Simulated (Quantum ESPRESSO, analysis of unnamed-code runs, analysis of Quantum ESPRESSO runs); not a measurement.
**Reproducing a measured charge-transition level: interstitial Mn in Si (Quantum ESPRESSO)**

How near does this set-up come to the measured charge-transition level? Subject: interstitial Mn in Si. Set-up: PBE, JTH 2.0 PBE, 32-site cell, PBE lattice, k: the single point 1/4 1/4 1/4 then 2x2x2 shifted, dielectric constants 11.7 and 11.7 (handbook). The model is a cell of 32 host atoms with 1 Mn put in. The level is the Fermi energy at which two charge states have equal formation energy, after a correction for the images of the charge. Other potentials or another program check that the number doesn't hang on one set of files.

Measured beforehand: (+1/0) level below the conduction-band bottom: 0.42 eV, by DLTS (quoted in “Electronic structure of transition-atom impurities in semiconductors: Substitutional 3d impurities in silicon”, 1983, A. Zunger and U. Lindefelt, quoting earlier work (1981)).

Calculated with Quantum ESPRESSO 7.5; Quantum ESPRESSO plane-wave DFT, PBE, JTH 2.0 PBE potentials; relaxation of all atoms of a defect supercell.

Report form: the programs' logs are mostly left out.

### 1. Starting point

The cell holds 33 atoms: 32 Si and 1 Mn. Cell: a = 9.473 Å, b = 9.473 Å, c = 9.473 Å, α = 109.5°, β = 109.5°, γ = 109.5°. It derives from Si (space group Fd-3m). Nearest the centre at fractional (0.250, 0.250, 0.250): Mn33 at 0.02 Å, Si5 at 2.35 Å, Si6 at 2.38 Å, Si11 at 2.38 Å, Si2 at 2.38 Å, Si27 at 2.72 Å, Si21 at 2.72 Å, Si18 at 2.73 Å. The cell carries charge +1.

The host's primitive cell comes from a first run (Quantum ESPRESSO plane-wave DFT, PBE, JTH 2.0 PBE potentials; relaxation of cell and atoms of a defect-free cell): vectors of 3.867, 3.867 and 3.867 Å. That is 20.45 Å³ an atom, 2.1 % over the diffraction cell's volume. The supercell is built on it.

### 2. Relaxation, charge +1

Every later number rests on the structure around the defect, so the atoms are relaxed at the host's lattice first.

pw.in reads:

```
&CONTROL
  calculation = 'relax'
  prefix = 'pwscf'
  outdir = './tmp'
  pseudo_dir = './pseudo'
  tprnfor = .true.
  disk_io = 'low'
  nstep = 70
  forc_conv_thr = 0.00078
  etot_conv_thr = 0.0001
/
&SYSTEM
  ibrav = 0
  nat = 33
  ntyp = 2
  ecutwfc = 36
  ecutrho = 216
  nbnd = 77
  occupations = 'smearing'
  smearing = 'fd'
  degauss = 0.00073499
  nspin = 2
  starting_magnetization(1) = 0.125
  starting_magnetization(2) = 0.0333
  tot_magnetization = 4
  tot_charge = 1
  nosym = .true.
/
&ELECTRONS
  conv_thr = 3d-08
  electron_maxstep = 100
  mixing_beta = 0.3
/
&IONS
  ion_dynamics = 'bfgs'
/
ATOMIC_SPECIES
Si    28.0850 Si.GGA_PBE-JTH.UPF
Mn    54.9380 Mn.GGA_PBE-JTH.UPF
CELL_PARAMETERS angstrom
  -5.4694086371    5.4694086371    5.4694086371
   5.4694086371   -5.4694086371    5.4694086371
   5.4694086371    5.4694086371   -5.4694086371
ATOMIC_POSITIONS crystal
Si     0.0011876981    0.0024841589    0.5018074749
Si    -0.0022548157    0.2492847745    0.2480525534
Si    -0.0002890265    0.5013355390   -0.0012177853
Si    -0.0016274374    0.7509077219    0.7495205949
Si     0.2503848346    0.0023365863    0.2503858013
Si     0.2518015371    0.2496962751   -0.0005026589
Si     0.2524208710    0.5012041543    0.7519499919
Si     0.2484511249    0.7508934631    0.4991610285
[... 21 atom lines left out ...]
Si     0.7521034112    0.2502625411    0.2517653881
Si     0.7510698461    0.4987885095   -0.0010386960
Si     0.7499541358    0.7486382881    0.7512227217
Mn     0.2491669534    0.2478240515    0.2478821522
K_POINTS crystal
1
0.25 0.25 0.25 1.0
```

On the command line:

```bash
$ OMP_NUM_THREADS=1 mpirun -n 4 pw.x -in pw.in > pw.out
```

It took 15 min on 4 MPI ranks of Intel Xeon Platinum 8488C (Sapphire Rapids), shared host; peak memory 1.4 GiB; 59 min of CPU time.

Relaxation path:

| step | energy less that of the first step (eV) |
| --- | --- |
| 0 | 0.0000 |
| 1 | -0.1041 |
| 2 | -0.1721 |
| 3 | -0.1997 |
| 4 | -0.2111 |
| 5 | -0.2212 |
| 6 | -0.2256 |
| 7 | -0.2267 |
| 8 | -0.2277 |
| 9 | -0.2286 |
| 10 | -0.2289 |
| 11 | -0.2292 |

The atoms that moved most (Å):

| atom | dx | dy | dz | length |
| --- | --- | --- | --- | --- |
| Si30 | 0.045 | -0.064 | -0.046 | 0.091 |
| Si2 | 0.054 | -0.041 | -0.051 | 0.085 |
| Si5 | -0.056 | 0.052 | -0.036 | 0.085 |
| Si24 | -0.043 | 0.036 | -0.033 | 0.064 |
| Si6 | -0.031 | -0.033 | 0.035 | 0.057 |
| Si22 | -0.012 | -0.045 | 0.032 | 0.057 |
| Si11 | 0.026 | 0.043 | 0.026 | 0.057 |
| Si32 | 0.034 | 0.014 | 0.040 | 0.054 |

The relaxed structure:

```
CELL_PARAMETERS angstrom
-5.46941 5.46941 5.46941
5.46941 -5.46941 5.46941
5.46941 5.46941 -5.46941
ATOMIC_POSITIONS crystal
Si 0.99957 0.99950 0.49912
Si 0.98929 0.24959 0.24924
Si 0.99973 0.49903 0.99913
Si 0.99948 0.74918 0.74901
Si 0.25186 0.99392 0.25004
Si 0.25196 0.25003 0.99361
Si 0.25059 0.50069 0.74946
Si 0.25012 0.74953 0.50052
Si 0.49880 0.99870 0.99876
Si 0.50027 0.24972 0.75051
Si 0.50823 0.50645 0.50623
Si 0.50019 0.75090 0.24976
Si 0.75045 0.00070 0.75021
Si 0.75046 0.25021 0.50149
Si 0.75009 0.50137 0.24992
Si 0.75083 0.75024 0.00117
Si 0.00000 0.00142 0.25008
Si 0.99992 0.24991 0.00082
Si 0.00066 0.50009 0.74994
Si 0.00025 0.75010 0.49978
Si 0.24891 0.99769 0.99766
Si 0.24962 0.25005 0.74451
Si 0.24838 0.49837 0.49805
Si 0.24935 0.74472 0.24995
Si 0.50015 0.99968 0.74995
Si 0.50153 0.25018 0.50221
Si 0.50134 0.50252 0.24999
Si 0.50056 0.75010 0.99981
Si 0.75023 0.00014 0.50004
Si 0.74204 0.25011 0.25004
Si 0.75034 0.49976 0.99990
Si 0.75492 0.75541 0.75559
Mn 0.24889 0.25031 0.24995
```

Neighbours of Mn33 at the end:

| atom | distance (Å) |
| --- | --- |
| Si11 | 2.437 |
| Si6 | 2.437 |
| Si5 | 2.439 |
| Si2 | 2.455 |
| Si23 | 2.717 |
| Si18 | 2.722 |
| Si17 | 2.723 |
| Si27 | 2.760 |
| Si21 | 2.762 |
| Si26 | 2.762 |

Read from the output:

| Quantity | Value |
| --- | --- |
| total moment | 4.000 μB |
| integral of the absolute spin density | 4.407 μB |

From the first step to the last the energy fell by 0.229 eV, and the largest move was 0.09 Å (Si30).

### 3. Single point, charge +1

The relaxed structure is kept, and the final numbers are taken at the final level and k-points.

This step: Quantum ESPRESSO plane-wave DFT, PBE, JTH 2.0 PBE potentials; single point of a defect supercell.

pw.in reads:

```
&CONTROL
  calculation = 'scf'
  prefix = 'pwscf'
  outdir = './tmp'
  pseudo_dir = './pseudo'
  tprnfor = .true.
  disk_io = 'low'
/
&SYSTEM
  ibrav = 0
  nat = 33
  ntyp = 2
  ecutwfc = 36
  ecutrho = 216
  nbnd = 77
  occupations = 'smearing'
  smearing = 'fd'
  degauss = 0.00073499
  nspin = 2
  starting_magnetization(1) = 0.125
  starting_magnetization(2) = 0.0333
  tot_magnetization = 4
  tot_charge = 1
  nosym = .true.
/
&ELECTRONS
  conv_thr = 3d-08
  electron_maxstep = 100
  mixing_beta = 0.3
/
ATOMIC_SPECIES
Si    28.0850 Si.GGA_PBE-JTH.UPF
Mn    54.9380 Mn.GGA_PBE-JTH.UPF
CELL_PARAMETERS angstrom
  -5.4694086371    5.4694086371    5.4694086371
   5.4694086371   -5.4694086371    5.4694086371
   5.4694086371    5.4694086371   -5.4694086371
ATOMIC_POSITIONS crystal
Si    -0.0004257970   -0.0004980318    0.4991156429
Si    -0.0107070443    0.2495942598    0.2492419895
[... 2 atom lines left out ...]
Si     0.2518585576   -0.0060769936    0.2500416468
Si     0.2519649449    0.2500305173   -0.0063894426
Si     0.2505870063    0.5006943345    0.7494634090
[... 3 atom lines left out ...]
Si     0.5082330002    0.5064468364    0.5062269825
[... 5 atom lines left out ...]
Si     0.0000019721    0.0014157702    0.2500841529
Si    -0.0000833417    0.2499094984    0.0008211479
[... 2 atom lines left out ...]
Si     0.2489110400   -0.0023126912   -0.0023421997
[... 1 atom line left out ...]
Si     0.2483751645    0.4983670878    0.4980549011
[... 2 atom lines left out ...]
Si     0.5015256757    0.2501774102    0.5022101628
Si     0.5013357807    0.5025167200    0.2499893019
[... 5 atom lines left out ...]
Mn     0.2488909267    0.2503099397    0.2499450532
K_POINTS automatic
2 2 2 1 1 1
```

pp_potential.in reads:

```
&INPUTPP
  prefix = 'pwscf'
  outdir = './tmp'
  filplot = 'potential.dat'
  plot_num = 11
/
&PLOT
  nfile = 1
  filepp(1) = 'potential.dat'
  iflag = 3
  output_format = 6
  fileout = 'potential.cube'
/
```

On the command line:

```bash
$ OMP_NUM_THREADS=1 mpirun -n 4 pw.x -nk 2 -in pw.in > pw.out
$ OMP_NUM_THREADS=1 mpirun -n 4 pp.x -in pp_potential.in > pp_potential.out
```

Run time: 3.4 min. Hardware: 4 MPI ranks; peak memory 1.7 GiB; 13 min of CPU time.

This step gave:

| Quantity | Value |
| --- | --- |
| total moment | 4.000 μB |
| integral of the absolute spin density | 4.475 μB |

### 4. Relaxation, charge 0

pw.in reads:

```
&CONTROL
  calculation = 'relax'
  prefix = 'pwscf'
  outdir = './tmp'
  pseudo_dir = './pseudo'
  tprnfor = .true.
  disk_io = 'low'
  nstep = 70
  forc_conv_thr = 0.00078
  etot_conv_thr = 0.0001
/
&SYSTEM
  ibrav = 0
  nat = 33
  ntyp = 2
  ecutwfc = 36
  ecutrho = 216
  nbnd = 77
  occupations = 'smearing'
  smearing = 'fd'
  degauss = 0.00073499
  nspin = 2
  starting_magnetization(1) = 0.125
  starting_magnetization(2) = 0.0333
  tot_magnetization = 3
  nosym = .true.
/
&ELECTRONS
  conv_thr = 3d-08
  electron_maxstep = 100
  mixing_beta = 0.3
/
&IONS
  ion_dynamics = 'bfgs'
/
ATOMIC_SPECIES
Si    28.0850 Si.GGA_PBE-JTH.UPF
Mn    54.9380 Mn.GGA_PBE-JTH.UPF
CELL_PARAMETERS angstrom
  -5.4694086371    5.4694086371    5.4694086371
   5.4694086371   -5.4694086371    5.4694086371
   5.4694086371    5.4694086371   -5.4694086371
ATOMIC_POSITIONS crystal
Si     0.0011876981    0.0024841589    0.5018074749
Si    -0.0022548157    0.2492847745    0.2480525534
[... 2 atom lines left out ...]
Si     0.2503848346    0.0023365863    0.2503858013
Si     0.2518015371    0.2496962751   -0.0005026589
[... 2 atom lines left out ...]
Si     0.4984697289    0.0001139028    0.0010141991
[... 1 atom line left out ...]
Si     0.5019204000    0.5016416540    0.4999280850
[... 5 atom lines left out ...]
Si    -0.0001462045    0.0020359624    0.2513291994
Si    -0.0006106747    0.2476385302   -0.0003194446
[... 2 atom lines left out ...]
Si     0.2487040674    0.0000160510    0.0012896485
[... 1 atom line left out ...]
Si     0.2483735592    0.5001123935    0.4981053346
[... 2 atom lines left out ...]
Si     0.5014738025    0.2513061207    0.4992770697
Si     0.4988774791    0.4983538314    0.2506804990
[... 5 atom lines left out ...]
Mn     0.2491669534    0.2478240515    0.2478821522
K_POINTS crystal
1
0.25 0.25 0.25 1.0
```

On the command line:

```bash
$ OMP_NUM_THREADS=1 mpirun -n 4 pw.x -in pw.in > pw.out
```

It took 11 min on 4 MPI ranks; peak memory 1.3 GiB; 42 min of CPU time.

Step by step:

| step | energy less that of the first step (eV) |
| --- | --- |
| 0 | 0.0000 |
| 1 | -0.0902 |
| 2 | -0.1453 |
| 3 | -0.1632 |
| 4 | -0.1762 |
| 5 | -0.1877 |
| 6 | -0.1957 |
| 7 | -0.1977 |
| 8 | -0.1994 |
| 9 | -0.2004 |
| 10 | -0.2012 |
| 11 | -0.2017 |
| 12 | -0.2019 |

The atoms that moved most (Å):

| atom | dx | dy | dz | length |
| --- | --- | --- | --- | --- |
| Si2 | 0.066 | -0.053 | -0.065 | 0.106 |
| Si30 | 0.050 | -0.069 | -0.051 | 0.099 |
| Si5 | -0.051 | 0.046 | -0.010 | 0.070 |
| Si27 | 0.011 | -0.018 | 0.044 | 0.049 |
| Si23 | -0.043 | 0.001 | -0.018 | 0.047 |
| Si11 | -0.001 | 0.039 | 0.022 | 0.045 |
| Si26 | 0.015 | 0.027 | -0.028 | 0.041 |
| Si8 | -0.024 | 0.033 | -0.009 | 0.041 |

The relaxed structure:

```xyz
33
Lattice="-5.4694 5.4694 5.4694 5.4694 -5.4694 5.4694 5.4694 5.4694 -5.4694" Properties=species:S:1:pos:R:3 pbc="T T T"
Si    2.7198    2.7279   -2.7217
Si    2.7985   -0.0720   -0.0702
Si    2.7182   -2.7213    2.7303
Si    8.2022   -0.0089   -0.0076
Si   -0.0383    2.7726    0.0030
Si   -0.0403    0.0019    2.7746
Si    5.4529    2.7269    0.0178
Si    5.4544    0.0148    2.7271
Si   -2.7410    2.7228    2.7231
Si    2.7410    5.4704   -0.0081
Si    2.7319    2.7753    2.7771
Si    2.7430   -0.0103    5.4713
Si    0.0065    8.2175    0.0144
Si    0.0114    5.4768    2.7238
Si    0.0125    2.7212    5.4768
Si    0.0062    0.0168    8.2176
Si    1.3844    1.3504   -1.3298
Si    1.3828   -1.3309    1.3525
Si    6.8297    1.3725   -1.3611
Si    6.8316   -1.3642    1.3733
Si   -1.3915    1.3561    1.3568
Si    4.0925    4.0779   -1.3574
Si    4.0581    1.3481    1.3511
Si    4.0943   -1.3598    4.0793
Si    1.3611    6.8419   -1.3652
Si    1.3778    4.1257    1.3588
Si    1.3791    1.3555    4.1270
Si    1.3604   -1.3642    6.8437
Si   -1.3709    6.8417    1.3727
Si   -1.3182    4.0528    4.0547
Si   -1.3728    1.3730    6.8419
Si    4.1269    4.1117    4.1117
Mn    1.3839    1.3530    1.3569
```

Neighbours of Mn33 at the end:

| atom | distance (Å) |
| --- | --- |
| Si11 | 2.420 |
| Si6 | 2.422 |
| Si5 | 2.423 |
| Si2 | 2.463 |
| Si23 | 2.674 |
| Si18 | 2.684 |
| Si17 | 2.687 |
| Si27 | 2.770 |
| Si26 | 2.773 |
| Si21 | 2.775 |

Numbers from this step:

```
total moment                          : 3.000 μB
integral of the absolute spin density : 3.687 μB
```

First to last step the energy falls by 0.202 eV; the largest move, 0.11 Å, is that of Si2. Judged within 0.08 Å, the space group went from I-43m to R3m.

### 5. Single point, charge 0

This step: Quantum ESPRESSO plane-wave DFT, PBE, JTH 2.0 PBE potentials; single point of a defect supercell.

pw.in reads:

```
&CONTROL
  calculation = 'scf'
  prefix = 'pwscf'
  outdir = './tmp'
  pseudo_dir = './pseudo'
  tprnfor = .true.
  disk_io = 'low'
/
&SYSTEM
  ibrav = 0
  nat = 33
  ntyp = 2
  ecutwfc = 36
  ecutrho = 216
  nbnd = 77
  occupations = 'smearing'
  smearing = 'fd'
  degauss = 0.00073499
  nspin = 2
  starting_magnetization(1) = 0.125
  starting_magnetization(2) = 0.0333
  tot_magnetization = 3
  nosym = .true.
/
&ELECTRONS
  conv_thr = 3d-08
  electron_maxstep = 100
  mixing_beta = 0.3
/
ATOMIC_SPECIES
Si    28.0850 Si.GGA_PBE-JTH.UPF
Mn    54.9380 Mn.GGA_PBE-JTH.UPF
CELL_PARAMETERS angstrom
  -5.4694086371    5.4694086371    5.4694086371
   5.4694086371   -5.4694086371    5.4694086371
   5.4694086371    5.4694086371   -5.4694086371
ATOMIC_POSITIONS crystal
Si     0.0005709566   -0.0001733967    0.4980188179
Si    -0.0129990142    0.2494211484    0.2492509331
[... 2 atom lines left out ...]
Si     0.2537322711   -0.0032322991    0.2499561888
Si     0.2538291579    0.2499694033   -0.0035039195
Si     0.2509101471    0.5001165993    0.7477773928
[... 3 atom lines left out ...]
Si     0.5075857112    0.5036153179    0.5034547043
[... 5 atom lines left out ...]
Si     0.0018876727    0.0049933967    0.2500153000
Si     0.0019733318    0.2500517854    0.0047380239
[... 2 atom lines left out ...]
Si     0.2480118198   -0.0031701217   -0.0032334426
[... 1 atom line left out ...]
Si     0.2467470558    0.4944924799    0.4942184700
[... 2 atom lines left out ...]
Si     0.5013779500    0.2501728598    0.5031142188
Si     0.5011946021    0.5033511083    0.2499918953
[... 5 atom lines left out ...]
Mn     0.2477265300    0.2505584935    0.2502015406
K_POINTS automatic
2 2 2 1 1 1
```

pp_potential.in is that of step 3.

On the command line:

```bash
$ OMP_NUM_THREADS=1 mpirun -n 4 pw.x -nk 2 -in pw.in > pw.out
$ OMP_NUM_THREADS=1 mpirun -n 4 pp.x -in pp_potential.in > pp_potential.out
```

Run time: 3.5 min. Hardware: 4 MPI ranks; peak memory 1.7 GiB.

Numbers from this step:

```
total moment                          : 3.000 μB
integral of the absolute spin density : 3.687 μB
```

### 6. Charge-transition levels

Analysis of the runs above: levels from Quantum ESPRESSO plane-wave DFT, PBE, JTH 2.0 PBE potentials energies with an image-charge correction aligned at atomic sites (own code after Kumagai and Oba).

It gives:

- gap: 0.6283 eV

### 7. Results

```
static dielectric constant used                   : 11.7
band gap of the host                              : 0.63 eV
(plus 1/0) level below the conduction-band bottom : 0.34 eV
```

In words: (+1/0) level below the conduction-band bottom: computed 0.34 eV, measured 0.42 eV; 0.08 eV shallower than the measurement. The level is counted in a gap of 0.63 eV, and the correction is screened by a dielectric constant of 11.7 from a handbook. Levels hang on the band edges, which semilocal functionals place too close together.

[Logs are printed without paths, hosts, clocks, repeated set-up lines and the standing remarks that a program may print on its own settings, such as how far it seeks lower states.]

[Hosts, paths, dates, database ids (printed as entryN), source tags and the programs' standing remarks are cut or masked in the printed files.]

[For some hosts the program warned that the k-mesh of the response run may be too coarse for force constants and the static dielectric constant; such warnings are not shown here.]
